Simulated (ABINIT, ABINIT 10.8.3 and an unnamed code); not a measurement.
# Do two plane-wave codes agree on TiO2 (Rutile)?

Wanted: a cross-check of GW on TiO2 (Rutile) between programs and kinds of potentials.

Method: PBE and many-body steps on it, plane waves, in ABINIT 10.8.3 and the unnamed code.

## Step 1: Set-up

Symmetry: P4_2/mnm, No. 136, tetragonal system. Conventional cell: a = 4.592 Å, b = 4.592 Å, c = 2.957 Å, α = 90.00°, β = 90.00°, γ = 90.00°. Nearest to Ti lie 6 O at 1.95 to 1.98 Å. Nearest to O lie 3 Ti at 1.95 to 1.98 Å. Farther neighbours and most contacts between anions are not listed.

The cell and positions come from the Crystallography Open Database and are kept as given unless a step says otherwise.

## Step 2: Empty states on the mesh, 4×4×4 mesh, 199 bands

This step: ABINIT 10.8.3; DFT, PBE, plane waves, norm-conserving pseudopotentials.

The sums over transitions need many empty states on a uniform mesh; this step solves for them.

The input, run.abi:

```
acell 3*1.0 Angstrom
rprim 
  4.592200000000 0.000000000000 0.000000000000
  0.000000000000 4.592200000000 0.000000000000
  0.000000000000 0.000000000000 2.957400000000
ntypat 2
znucl 22 8
natom 6
typat 1 1 2 2 2 2
xred 
  0.000000000000 0.000000000000 0.000000000000
  0.500000000000 0.500000000000 0.500000000000
  0.304960000000 0.304960000000 0.000000000000
  0.195040000000 0.804960000000 0.500000000000
  0.695040000000 0.695040000000 0.000000000000
  0.804960000000 0.195040000000 0.500000000000
pp_dirpath "pseudos"
pseudos "Ti.upf, O.upf"
ecut 38
ngkpt 4 4 4
nshiftk 1
shiftk 0 0 0
kptopt 1
chksymbreak 0
irdden 1
istwfk *1
nband 199
prtvol 0
optdriver 6
gwr_task "HDIAGO"
paral_kgb 0
occopt 1
indata_prefix "in"
outdata_prefix "out"
tmpdata_prefix "tmp"
```

Launch:

```bash
$ OMP_NUM_THREADS=1 mpirun -n 8 abinit run.abi > log
```

Log:

```text
.Version 10.8.3 of ABINIT. v10.8.2 released Aug 2026.

 Symmetries : space group P4_2/m n m (#136); Bravais tP (primitive tetrag.)
[... echo of the input left out ...]
== DATASET  1 ==================================================================
-   mpi_nproc: 8, omp_nthreads: 1 (-1 if OMP is not activated)

--- !DatasetInfo
iteration_state: {dtset: 1, }
dimensions: {natom: 6, nkpt: 18, mband: 199, nsppol: 1, nspinor: 1, nspden: 1, mpw: 4748, }
cutoff_energies: {ecut:  38.0, pawecutdg:  -1.0, }
[...]
Direct band gap semiconductor
 Fundamental gap:     1.917 (eV)
   VBM:     5.660 (eV) at k: [ 0.0000E+00,  0.0000E+00,  0.0000E+00]
   CBM:     7.576 (eV) at k: [ 0.0000E+00,  0.0000E+00,  0.0000E+00]
 Direct gap:         1.917 (eV) at k: [ 0.0000E+00,  0.0000E+00,  0.0000E+00]

== END DATASET(S) ==============================================================
================================================================================

 -outvars: echo values of variables after computation  --------
           etotal      0.0000000000E+00
            nband         199
             nkpt          18
          spgroup         136
 [... the other variables as echoed above ...]

 Calculation completed.
```

Wall time 3.2 min (8 MPI ranks of Arm Neoverse V2, shared host); peak memory 9.9 GiB.

This step gave:

* gap: 1.917 eV
* k of the valence top: 0, 0, 0
* k of the conduction bottom: 0, 0, 0
* least direct gap: 1.917 eV
* k points computed: 18
* lowest point of the top converged band, above the valence top: 98.8452 eV

On this mesh the gap is 1.917 eV.

The density comes from a self-consistent run that is not shown.

## Step 3: Screening, 4×4×4 mesh, 92 bands, screening to 114.3 eV

The RPA dielectric matrix is built and inverted for each q.

This step: RPA screening on PBE, plane waves, norm-conserving pseudopotentials.

Changes to run.abi since step 2:

```diff
@@ -24,10 +24,11 @@
 chksymbreak 0
-irdden 1
 istwfk *1
-nband 199
-prtvol 0
-optdriver 6
-gwr_task "HDIAGO"
-paral_kgb 0
 occopt 1
+irdwfk 1
+optdriver 3
+nband 92
+ecuteps 4.2
+inclvkb 2
+awtr 1
+symchi 1
 indata_prefix "in"
```

Log:

```text
.Version 10.8.3 of ABINIT. v10.8.2 released Aug 2026.

 Symmetries : space group P4_2/m n m (#136); Bravais tP (primitive tetrag.)
[... echo of the input left out ...]
== DATASET  1 ==================================================================
-   mpi_nproc: 8, omp_nthreads: 1 (-1 if OMP is not activated)

--- !DatasetInfo
iteration_state: {dtset: 1, }
dimensions: {natom: 6, nkpt: 18, mband: 92, nsppol: 1, nspinor: 1, nspden: 1, mpw: 4748, }
cutoff_energies: {ecut:  38.0, pawecutdg:  -1.0, }
electrons: {nelect:   4.80000000E+01, charge:   0.00000000E+00, occopt:   1.00000000E+00, tsmear:   1.00000000E-02, }

 SCREENING: Calculation of the susceptibility and dielectric matrices

 Based on a program developped by R.W. Godby, V. Olevano, G. Onida, and L. Reining.
 Incorporated in ABINIT by V. Olevano, G.-M. Rignanese, and M. Torrent.
.Using double precision arithmetic ; gwpc =  8

[... cell and pseudopotentials left out ...]
--------------------------------------------------------------------------------

 ==== K-mesh for the wavefunctions ====
 Number of points in the irreducible wedge :    18
[... list of points left out ...]
 Together with 16 symmetry operations and time-reversal symmetry
 yields    64 points in the full Brillouin Zone.

 ==== Q-mesh for the screening function ====
 Number of points in the irreducible wedge :    18
[... list of points left out ...]
 Together with 16 symmetry operations and time-reversal symmetry
 yields    64 points in the full Brillouin Zone.

 setmesh: FFT mesh size selected  =    36x   36x   24
          total number of points  =        31104

 vcoul_init : cutoff-mode = AUXILIARY_FUNCTION
 q-points for optical limit:   1
     1)      0.000010    0.000020    0.000030

- screening: taking advantage of time-reversal symmetry
- Maximum band index for partially occupied states nbvw = 24
- Remaining bands to be divided among processors   nbcw = 68
- Number of bands treated by each node ~8

 Number of electrons calculated from density =   48.0000; Expected =   48.0000
 average of density, n =  0.114049
 r_s =    1.2792
 omega_plasma =   32.5763 [eV]

 calculating chi0 at frequencies [eV] :
  1    0.000000E+00    0.000000E+00
  2    0.000000E+00    3.257632E+01

--------------------------------------------------------------------------------
  q-point number  1        q = ( 0.000000, 0.000000, 0.000000) [r.l.u.]
--------------------------------------------------------------------------------
[... chi0 elements left out ...]
 For q-point:  0.000010 0.000020 0.000030
  dielectric constant =   8.5615
  dielectric constant without local fields =   8.9524

  Average fulfillment of the sum rule on Im[epsilon] for q-point    1 :     49.88  [%]
[... wings left out ...]
  q-point number  2        q = ( 0.250000, 0.000000, 0.000000) [r.l.u.]
--------------------------------------------------------------------------------
[... chi0 elements left out ...]
  Average fulfillment of the sum rule on Im[epsilon] for q-point    2 :     64.36  [%]

 [... 16 further q-points ...]
```

Elapsed: 74 s, on 8 MPI ranks; peak memory 3.4 GiB; 9.9 min of CPU time.

Numbers from this step:

* ε∞ with local fields, on this mesh, along the program's q direction: 8.562
* the same without local fields: 8.952
* plasma frequency: 32.58 eV
* plane waves in the screening matrix: 181

Local fields lower ε∞ by 4 %. On a Γ-centred mesh this coarse the value itself is usually too large, while a short band sum pulls it down.

## Step 4: ABINIT, norm-conserving, Godby-Needs plasmon pole

The self-energy is evaluated for the states that the input lists, and the levels follow from it, in one-shot runs by the linearised quasiparticle equation.

This step: G0W0 on PBE, plane waves, norm-conserving pseudopotentials.

Changes to run.abi since step 3:

```diff
@@ -27,8 +27,15 @@
 irdwfk 1
-optdriver 3
+optdriver 4
 nband 92
+gwcalctyp 0
+ecutsigx 38
+symsigma 1
+nkptgw 1
+kptgw 
+  0.0000000000 0.0000000000 0.0000000000
+bdgw 
+  22 26
 ecuteps 4.2
-inclvkb 2
-awtr 1
-symchi 1
+irdscr 1
+ppmodel 1
 indata_prefix "in"
```

Log:

```text
.Version 10.8.3 of ABINIT. v10.8.2 released Aug 2026.

 Symmetries : space group P4_2/m n m (#136); Bravais tP (primitive tetrag.)
[... echo of the input left out ...]
== DATASET  1 ==================================================================
-   mpi_nproc: 8, omp_nthreads: 1 (-1 if OMP is not activated)

--- !DatasetInfo
iteration_state: {dtset: 1, }
dimensions: {natom: 6, nkpt: 18, mband: 92, nsppol: 1, nspinor: 1, nspden: 1, mpw: 4748, }
cutoff_energies: {ecut:  38.0, pawecutdg:  -1.0, }
electrons: {nelect:   4.80000000E+01, charge:   0.00000000E+00, occopt:   1.00000000E+00, tsmear:   1.00000000E-02, }

 SIGMA: Calculation of the GW corrections

 Based on a program developped by R.W. Godby, V. Olevano, G. Onida, and L. Reining.
 Incorporated in ABINIT by V. Olevano, G.-M. Rignanese, and M. Torrent.
.Using double precision arithmetic ; gwpc =  8

[... cell and pseudopotentials left out ...]
--------------------------------------------------------------------------------

 ==== K-mesh for the wavefunctions ====
 Number of points in the irreducible wedge :    18
[... list of points left out ...]
 Together with 16 symmetry operations and time-reversal symmetry
 yields    64 points in the full Brillouin Zone.

 ==== Q-mesh for screening function ====
 Number of points in the irreducible wedge :    18
[... list of points left out ...]
 Together with 16 symmetry operations and time-reversal symmetry
 yields    64 points in the full Brillouin Zone.

 vcoul_init : cutoff-mode = AUXILIARY_FUNCTION
 q-points for optical limit:   1
     1)      0.000010    0.000020    0.000030
 setmesh: FFT mesh size selected  =    50x   50x   32
          total number of points  =        80000

 Number of electrons calculated from density =   48.0000; Expected =   48.0000
 average of density, n =  0.114049
 r_s =    1.2792
 omega_plasma =   32.5763 [eV]

 === KS Band Gaps ===
  >>>> For spin  1
   Minimum direct gap =   1.9166 [eV], located at k-point      :   0.0000  0.0000  0.0000
   Fundamental gap    =   1.9166 [eV], Top of valence bands at :   0.0000  0.0000  0.0000
                                       Bottom of conduction at :   0.0000  0.0000  0.0000
 SIGMA fundamental parameters:
 PLASMON POLE MODEL  1
 number of plane-waves for SigmaX                 4679
 number of plane-waves for SigmaC and W            181
 number of plane-waves for wavefunctions          4679
 number of bands                                    92
 number of independent spin polarizations            1
 number of spinorial components                      1
 number of k-points in IBZ                          18
 number of q-points in IBZ                          18
 number of symmetry operations                      16
 number of k-points in BZ                           64
 number of q-points in BZ                           64
 number of frequencies for dSigma/dE                 9
 frequency step for dSigma/dE [eV]                0.25
 number of omega for Sigma on real axis              0
 max omega for Sigma on real axis  [eV]           0.00
 zcut for avoiding poles [eV]                     0.10

 EPSILON^-1 parameters (SCR file):
 dimension of the eps^-1 matrix on file            181
 dimension of the eps^-1 matrix used               181
 number of plane-waves for wavefunctions          4679
 number of bands                                    92
 number of q-points in IBZ                          18
 number of frequencies                               2
 number of real frequencies                          1
 number of imag frequencies                          1

 matrix elements of self-energy operator (all in [eV])

 Perturbative Calculation

--- !SelfEnergy_ee
iteration_state: {dtset: 1, }
kpoint     : [   0.000,    0.000,    0.000, ]
spin       : 1
KS_gap     :    1.917
QP_gap     :    3.380
Delta_QP_KS:    1.463
data: !SigmaeeData |
     Band     E0 <VxcDFT>   SigX SigC(E0)      Z dSigC/dE  Sig(E)    E-E0       E
       22   5.208 -20.672 -25.174   4.950   0.772  -0.296 -20.326   0.345   5.553
       23   5.208 -20.672 -25.174   4.950   0.772  -0.296 -20.326   0.345   5.553
       24   5.660 -20.448 -25.098   5.145   0.765  -0.307 -20.070   0.379   6.038
       25   7.576 -20.150 -12.063  -5.726   0.780  -0.282 -18.308   1.842   9.418
       26   7.879 -19.778 -12.069  -5.462   0.781  -0.280 -18.022   1.756   9.635

== END DATASET(S) ==============================================================
================================================================================

 -outvars: echo values of variables after computation  --------
           etotal      0.0000000000E+00
            nband          92
             nkpt          18
          spgroup         136
 [... the other variables as echoed above ...]

 Calculation completed.
```

Elapsed: 4.2 s, on 8 MPI ranks; peak memory 1.6 GiB.

Numbers from this step:

```yaml
g0w0_gap_on_the_points_computed: 3.380 eV
starting_gap_on_the_mesh: 1.917 eV
k_of_the_valence_top: 0, 0, 0
k_of_the_conduction_bottom: 0, 0, 0
z_at_the_valence_top: 0.765
z_at_the_conduction_bottom: 0.78
least_direct_g0w0_gap_on_the_computed_points: 3.380 eV
```

The gap on the mesh goes from 1.92 eV to 3.38 eV, a correction of +1.46 eV.

## Step 5: Screening, 4×4×4 mesh, 92 bands, screening to 114.3 eV

This step: RPA screening on PBE, plane waves, norm-conserving pseudopotentials.

Changes to run.abi since step 4:

```diff
@@ -27,15 +27,13 @@
 irdwfk 1
-optdriver 4
+optdriver 3
 nband 92
-gwcalctyp 0
-ecutsigx 38
-symsigma 1
-nkptgw 1
-kptgw 
-  0.0000000000 0.0000000000 0.0000000000
-bdgw 
-  22 26
 ecuteps 4.2
-irdscr 1
-ppmodel 1
+inclvkb 2
+awtr 1
+symchi 1
+gwcalctyp 2
+nfreqre 16
+freqremax 40 eV
+nfreqim 8
+spmeth 0
 indata_prefix "in"
```

Log:

```text
.Version 10.8.3 of ABINIT. v10.8.2 released Aug 2026.

 Symmetries : space group P4_2/m n m (#136); Bravais tP (primitive tetrag.)
[... echo of the input left out ...]
== DATASET  1 ==================================================================
-   mpi_nproc: 8, omp_nthreads: 1 (-1 if OMP is not activated)

--- !DatasetInfo
iteration_state: {dtset: 1, }
dimensions: {natom: 6, nkpt: 18, mband: 92, nsppol: 1, nspinor: 1, nspden: 1, mpw: 4748, }
cutoff_energies: {ecut:  38.0, pawecutdg:  -1.0, }
electrons: {nelect:   4.80000000E+01, charge:   0.00000000E+00, occopt:   1.00000000E+00, tsmear:   1.00000000E-02, }

 SCREENING: Calculation of the susceptibility and dielectric matrices

 Based on a program developped by R.W. Godby, V. Olevano, G. Onida, and L. Reining.
 Incorporated in ABINIT by V. Olevano, G.-M. Rignanese, and M. Torrent.
.Using double precision arithmetic ; gwpc =  8

[... cell and pseudopotentials left out ...]
--------------------------------------------------------------------------------

 ==== K-mesh for the wavefunctions ====
 Number of points in the irreducible wedge :    18
[... list of points left out ...]
 Together with 16 symmetry operations and time-reversal symmetry
 yields    64 points in the full Brillouin Zone.

 ==== Q-mesh for the screening function ====
 Number of points in the irreducible wedge :    18
[... list of points left out ...]
 Together with 16 symmetry operations and time-reversal symmetry
 yields    64 points in the full Brillouin Zone.

 setmesh: FFT mesh size selected  =    36x   36x   24
          total number of points  =        31104

 vcoul_init : cutoff-mode = AUXILIARY_FUNCTION
 q-points for optical limit:   1
     1)      0.000010    0.000020    0.000030

- screening: taking advantage of time-reversal symmetry
- Maximum band index for partially occupied states nbvw = 24
- Remaining bands to be divided among processors   nbcw = 68
- Number of bands treated by each node ~8

 Number of electrons calculated from density =   48.0000; Expected =   48.0000
 average of density, n =  0.114049
 r_s =    1.2792
 omega_plasma =   32.5763 [eV]

 calculating chi0 at frequencies [eV] :
  1    0.000000E+00    0.000000E+00
  2    2.666667E+00    0.000000E+00
  3    5.333333E+00    0.000000E+00
[...]
23    0.000000E+00    8.296623E+01
 24    0.000000E+00    1.168174E+02

--------------------------------------------------------------------------------
  q-point number  1        q = ( 0.000000, 0.000000, 0.000000) [r.l.u.]
--------------------------------------------------------------------------------
[... chi0 elements left out ...]
  [... further frequencies ...]

 No. of calculated frequencies >  15, stop printing
 For q-point:  0.000010 0.000020 0.000030
  dielectric constant =   8.5615
  dielectric constant without local fields =   8.9524

  Average fulfillment of the sum rule on Im[epsilon] for q-point    1 :     49.88  [%]
[... wings left out ...]
  q-point number  2        q = ( 0.250000, 0.000000, 0.000000) [r.l.u.]
--------------------------------------------------------------------------------
[... chi0 elements left out ...]
  [... further frequencies ...]

 No. of calculated frequencies >  15, stop printing
  Average fulfillment of the sum rule on Im[epsilon] for q-point    2 :     64.36  [%]

 [... 16 further q-points ...]
```

It took 4.1 min on 8 MPI ranks; peak memory 3.5 GiB.

This step gave:

```
ε∞ with local fields, on this mesh, along the program's q direction : 8.562
the same without local fields                                       : 8.952
plasma frequency                                                    : 32.58 eV
plane waves in the screening matrix                                 : 181
```

(Continued in part 2 of 2.)

[Paths, hosts, dates, memory and timing lines, banners, echoed tables and standing remarks are left out of the program output.]

[Logs are printed without paths, hosts, clocks, repeated set-up lines and the standing remarks that a program may print on its own settings, such as how far it seeks lower states.]

[Runs of the session that timed out or met a known fault of the program may be left out.]

[Hosts, paths, dates, database ids (printed as entryN), source tags and the programs' standing remarks are cut or masked in the printed files.]

[G0W0 gaps are taken among the corrected bands and points alone; a level outside them can change the order at an edge.]

[Where the unnamed code stands beside ABINIT at settings called matched, ABINIT's density can come from a denser mesh and the files from another edition; pairs whose starting gaps differed by over 0.03 eV were left out, so agreement reads better than it is.]
